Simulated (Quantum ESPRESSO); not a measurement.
# Angle-resolved view of trilayer P, part 2 of 2

Wanted: the bands by layer, the work function or ionisation potential, and valence spectra of trilayer P.

Quantum ESPRESSO 7.5; DFT, PBEsol, plane waves, ultrasoft GBRV pseudopotentials, scalar-relativistic.

So far, work function, upper face (eV): step 4 (planar potential and vacuum level) 4.44.

## (6) Bands by layer

The bands are solved at chosen points on the fixed potential, and their plane-wave coefficients give each state's share by layer.

bands.in reads:

```
&control
  calculation = 'bands'
  prefix = 'pes'
  outdir = './tmp'
  pseudo_dir = './pp'
  verbosity = 'high'
/
&system
  ibrav = 0
  nat = 12
  ntyp = 1
  ecutwfc = 40.0
  ecutrho = 200.0
  occupations = 'smearing'
  nbnd = 43
  smearing = 'fd'
  degauss = 0.00147
/
&electrons
  conv_thr = 7.2e-08
  mixing_beta = 0.3
  electron_maxstep = 120
  mixing_mode = 'local-TF'
  diago_full_acc = .true.
/
ATOMIC_SPECIES
P 30.9738 p_pbesol_v1.5.uspp.F.UPF
CELL_PARAMETERS angstrom
 4.379300180 0.000000000 0.000000000
 0.000000000 3.316400230 0.000000000
 0.000000000 0.000000000 27.614767740
ATOMIC_POSITIONS crystal
P 0.419008630 0.000000000 0.717199360
P 0.080991370 0.500000000 0.717199360
P 0.920115640 0.500000000 0.640220850
P 0.579884360 0.000000000 0.640220850
P 0.420475570 0.500000000 0.538575750
P 0.079524430 0.000000000 0.538575750
P 0.920475570 0.000000000 0.461424250
P 0.579524430 0.500000000 0.461424250
P 0.420115640 0.000000000 0.359779150
P 0.079884360 0.500000000 0.359779150
P 0.919008630 0.500000000 0.282800640
P 0.580991370 0.000000000 0.282800640
K_POINTS crystal
36
 0.50000000 0.00000000 0.00000000 1
 0.43750000 0.00000000 0.00000000 1
 0.37500000 0.00000000 0.00000000 1
 0.31250000 0.00000000 0.00000000 1
 0.25000000 0.00000000 0.00000000 1
 0.18750000 0.00000000 0.00000000 1
 ! [... 28 more points ...]
 0.50000000 0.10000000 0.00000000 1
 0.50000000 0.05000000 0.00000000 1
```

On the command line:

```
> OMP_NUM_THREADS=1 mpirun -n 4 pw.x -nk 4 -in bands.in > bands.out
```

Wall time 90 s (4 MPI ranks of AMD EPYC 9R45, shared host); 6 min of CPU time.

A(k,E), total over k along the path and E. Zero: Fermi level.

Values in eV⁻¹, 12 rows by 16 columns, each cell a mean:
```
2.6 4.4 4.2 3.7 4.3 2.3 5.7 2.3 3.1 3.8 6.7 6.3 4.6 4.9 7.2 3.3
6.6 6.9 5.8 3.6 3.6 2.8 3.8 6.1 4.1 4.4 1.2 0.6 0.6 0.4 0.5 5.6
0.2 0.5 1.5 4.1 2.7 2.7 3.0 5.8 6.3 2.4 0.1 0.1 0.1 0.1 0.1 0.2
1.1 2.8 1.3 1.4 1.7 1.7 0.7 0.2 0.2 0.1 0.1 0.1 0.1 0.1 0.2 0.2
4.2 2.2 3.5 1.3 1.5 2.6 2.1 0.2 0.2 1.0 0.9 0.4 1.6 2.6 5.4 6.7
2.4 2.6 4.8 4.9 2.5 2.1 4.0 3.9 4.2 5.3 5.8 6.3 2.8 2.9 1.9 1.0
7.9 5.1 1.3 2.3 4.0 2.3 3.0 6.6 4.9 0.8 0.4 0.3 2.1 3.5 2.0 5.5
2.8 5.9 5.2 2.5 1.1 2.4 3.6 3.3 5.0 3.9 0.3 0.1 3.0 2.4 3.6 4.6
2.0 1.3 3.4 4.6 6.0 3.3 1.4 0.8 0.5 2.7 4.3 2.6 3.0 1.8 5.4 2.6
0.4 1.2 2.2 2.9 4.5 5.3 5.3 5.8 6.7 5.4 6.5 8.3 2.2 2.3 2.3 0.1
0.0 0.1 0.5 2.3 2.1 4.3 1.3 0.2 0.2 1.3 2.8 3.5 4.7 4.8 0.1 0.0
0.0 0.9 2.8 1.1 1.1 0.7 1.4 0.0 0.0 0.1 0.1 0.1 1.1 0.3 0.0 0.0
```
Columns: k along the path (Å⁻¹) from 0 to 3.33; rows upwards: E (eV) from -7.7 to 2.38.

A(k,E), top over k along the path and E. Zero: Fermi level.

Ten even steps from '_' (0.0 eV⁻¹) to '@' (4.1 eV⁻¹), each cell a mean:
```
::::++++==..__::--++--..__::++==++______++++--**--====--::==--==##====..::
....__::::**++::::__++--..::++--..--__==--____++++==++**==--::::--++%%==..
@@%%##%%##==--..__......--__::++==--@@**____**::______________________++@@
____::::::==++==++++::::::--__..++##++--==**::____________________________
__________....--==--::::::::..::--**==++++--______________________________
______________..........__..::::..________________________________________
____----__..__..::::::::::________________________________________________
..==..::**..::__________..--______________________________________..--::..
%%____..__++................==__________________________..::::::--##++%%%%
..==..__....--::............::==::______----****######**==::..--++______..
__..------++++##++==..::::::----++++--++**++--::::::::--..::--::......____
==++##++--......--==++::....::::--++**==..______________::::::::::....::==
%%##++--..____________--....::::::**@@**____________________::::::..__**%%
--..==%%++==..__________::::..--==::__--@@==______________--==::..--==##--
__::..__====++----==______::--::..________++++::________--==..::....@@____
::__....__==----::--**--::::..______________::++--..__--==::____..**::::::
__..____::..==--++==++##::..__..::==**==..____--++****++::______..++______
______........--------++++++--==**++--**@@##==--++##@@**________@@________
________________....::::**--==::__________::==++++++==++------##__________
______________--::::..::..--____________________..____::==++++::__________
__________----..........__....__________________________..::..____________
________::..________________--____________________________________________
```
Columns: k along the path (Å⁻¹) from 0 to 3.33; rows upwards: E (eV) from -7.7 to 2.38.

A(k,E), middle over k along the path and E. Zero: Fermi level.

Ten even steps from '0' (0.0 eV⁻¹) to '9' (4.2 eV⁻¹), each cell a mean:
```
5344531225210356200025363333012542535
0002155220432361210250057446443357720
9755642202212015234500520000000000169
0134223455441101667116200000000000000
0000012343113101385793000000000000000
0000000200220234100000000000000000000
0032021000002000000000000000000000000
1413600000000200000000000000000012321
7002031122122330000000000000134436587
1420013211111126100022444434200031001
0131355532001111533344334555000211110
4466411246531233455531110000444442224
8742100000141100169300000000004000058
1048632100003224531873000000040000241
0210266334001432100015320000403431900
4100002434742110000000413204051025434
0100111122351101124310051581400007000
0012232333444522565774336319000080000
0000000011124265100006544781344410000
0000000211113300000000012105212500000
0000023222220210000000000000343000000
0001130000000020000000000000000000000
```
Columns: k along the path (Å⁻¹) from 0 to 3.33; rows upwards: E (eV) from -7.7 to 2.38.

Peaks of A(k,E) at the labelled points: for each region the eleven nearest the zero at most, each over 6 % of that point's highest, and the highest may be left out; weight and spread sum the levels within three half widths or 0.3 eV, so near peaks share levels. Peaks of the spectral function, the first 40 of 112 rows:

```csv
point,weight on,E (eV),A (1/eV),weight near the peak,rms spread of levels (eV)
X,total,-4.86,12.65,2,0
X,total,-3.82,13.02,2,0
X,total,-3.24,28.15,6,0.034
X,total,-2.76,13.23,2,0
X,total,-1.7,13.2,2,0
X,total,-1.36,20.13,4,0.027
X,total,1.32,20.96,6,0.06
X,total,2.36,13.37,2,0
X,top,-4.86,3.3,0.52,0
X,top,-3.82,5.747,0.89,0
X,top,-3.24,10.05,2.001,0.031
X,top,-2.76,4.169,0.628,0
X,top,-1.7,4.506,0.683,0
X,top,-1.38,6.961,1.298,0.025
X,top,1.32,7.117,2.009,0.056
X,top,1.4,7.515,2.009,0.056
X,top,2.36,2.948,0.422,0
X,middle,-4.86,6.048,0.959,0
X,middle,-3.82,1.525,0.22,0
X,middle,-3.28,9.353,1.997,0.036
X,middle,-2.76,4.898,0.745,0
X,middle,-1.7,4.184,0.634,0
X,middle,-1.34,8.213,1.404,0.02
X,middle,1.26,9.569,1.981,0.045
X,middle,2.36,7.467,1.156,0
Γ,total,-1.98,6.842,2,0.136
Γ,total,-1.48,6.575,1,0
Γ,total,-0.6,6.338,1,0
Γ,total,0.18,10.63,3,0.132
Γ,total,0.46,7.402,4,0.213
Γ,total,0.7,8.652,5,0.175
Γ,total,0.82,13.57,4,0.104
Γ,total,0.98,7.906,4,0.104
Γ,total,1.78,6.741,2,0.127
Γ,total,2.04,7.754,3,0.155
Γ,total,2.16,7.611,2,0.058
Γ,top,-1.98,2.4,0.615,0.134
Γ,top,-1.48,1.719,0.258,0
Γ,top,-0.6,2.951,0.47,0
Γ,top,0.18,3.691,0.91,0.123
```

States with weight above 0.08 nearest the zero at X of the zone, within the window kept, -7.9 to 2.5 eV (levels that the program groups as degenerate share a row):

| E (eV) | weight, total | weight, top | weight, middle |
| --- | --- | --- | --- |
| -3.25 | 2.00 | 0.84 | 0.31 |
| -3.21 | 2.00 | 0.71 | 0.57 |
| -2.76 | 2.00 | 0.63 | 0.74 |
| -1.69 | 2.00 | 0.68 | 0.63 |
| -1.40 | 2.00 | 0.88 | 0.24 |
| -1.34 | 2.00 | 0.42 | 1.17 |
| 1.25 | 2.00 | 0.36 | 1.29 |
| 1.32 | 2.00 | 0.73 | 0.54 |
| 1.40 | 2.00 | 0.92 | 0.15 |
| 2.36 | 2.00 | 0.42 | 1.16 |

States with weight above 0.08 nearest the zero at Γ of the zone, within the window kept, -7.9 to 2.5 eV (levels that the program groups as degenerate share a row):

| E (eV) | weight, total | weight, top | weight, middle |
| --- | --- | --- | --- |
| -1.48 | 1.00 | 0.26 | 0.48 |
| -0.59 | 1.00 | 0.47 | 0.06 |
| 0.16 | 1.00 | 0.41 | 0.18 |
| 0.21 | 1.00 | 0.27 | 0.45 |
| 0.46 | 1.00 | 0.23 | 0.55 |
| 0.69 | 1.00 | 0.47 | 0.05 |
| 0.82 | 1.00 | 0.42 | 0.15 |
| 0.84 | 1.00 | 0.16 | 0.67 |
| 0.99 | 1.00 | 0.30 | 0.40 |
| 1.79 | 1.00 | 0.29 | 0.42 |

States with weight above 0.08 nearest the zero at Y of the zone, within the window kept, -7.9 to 2.5 eV (levels that the program groups as degenerate share a row):

| E (eV) | weight, total | weight, top | weight, middle |
| --- | --- | --- | --- |
| -3.39 | 2.00 | 0.82 | 0.35 |
| -3.03 | 2.00 | 0.57 | 0.86 |
| -2.74 | 2.00 | 0.90 | 0.19 |
| -2.46 | 2.00 | 0.64 | 0.72 |
| 0.45 | 2.00 | 0.65 | 0.71 |
| 0.61 | 2.00 | 0.48 | 1.04 |
| 0.63 | 2.00 | 0.63 | 0.74 |
| 1.08 | 2.00 | 0.53 | 0.94 |
| 1.12 | 2.00 | 0.85 | 0.30 |
| 1.28 | 2.00 | 0.92 | 0.17 |

States with weight above 0.08 nearest the zero at S of the zone, within the window kept, -7.9 to 2.5 eV (levels that the program groups as degenerate share a row):

```
E (eV)  weight, total  weight, top  weight, middle
 -5.75           2.00         0.95            0.09
 -5.64           2.00         0.98            0.04
 -5.25           2.00         0.56            0.88
 -5.24           2.00         0.61            0.78
 -2.25           2.00         0.16            1.67
 -2.20           2.00         0.92            0.17
 -1.94           2.00         0.93            0.14
  1.65           2.00         0.88            0.24
  1.95           2.00         0.25            1.51
  2.11           2.00         0.91            0.19
```

## (7) Results

* work function: 4.44 eV

**Reading.** The Fermi level of trilayer P lies 4.44 eV below the vacuum. At 21.2 eV the valence spectrum has its highest listed peaks within 10.8 eV at 2.0 eV (P 3p), 2.6 eV (P 3p), 3.7 eV (P 3p), 5.6 eV (P 3p) and 9.9 eV (P 3p). At 1486.7 eV the valence spectrum has its highest listed peaks within 15.9 eV at 1.9 eV (P 3s), 3.7 eV (P 3p), 5.6 eV (P 3s), 9.9 eV (P 3s) and 13.0 eV (P 3s). The shell named is the one with most of the intensity, cross sections included, not always the one with most states there. In the main run, from 1486.7 eV towards hard X-rays the P 3s share grows by 18 points, as its cross section falls more slowly with photon energy than those of the shells it gains on. The in-plane lattice is the parent's, not this functional's own.

[Logs are printed without paths, hosts, clocks, repeated set-up lines and the standing remarks that a program may print on its own settings, such as how far it seeks lower states.]

[Hosts, paths, dates, database ids (printed as entryN), source tags and the programs' standing remarks are cut or masked in the printed files.]

[Maps of the electrostatic potential energy from the unnamed code leave out the sawtooth potential of an applied field or a dipole correction, so their vacuum need not be flat; work functions include it.]
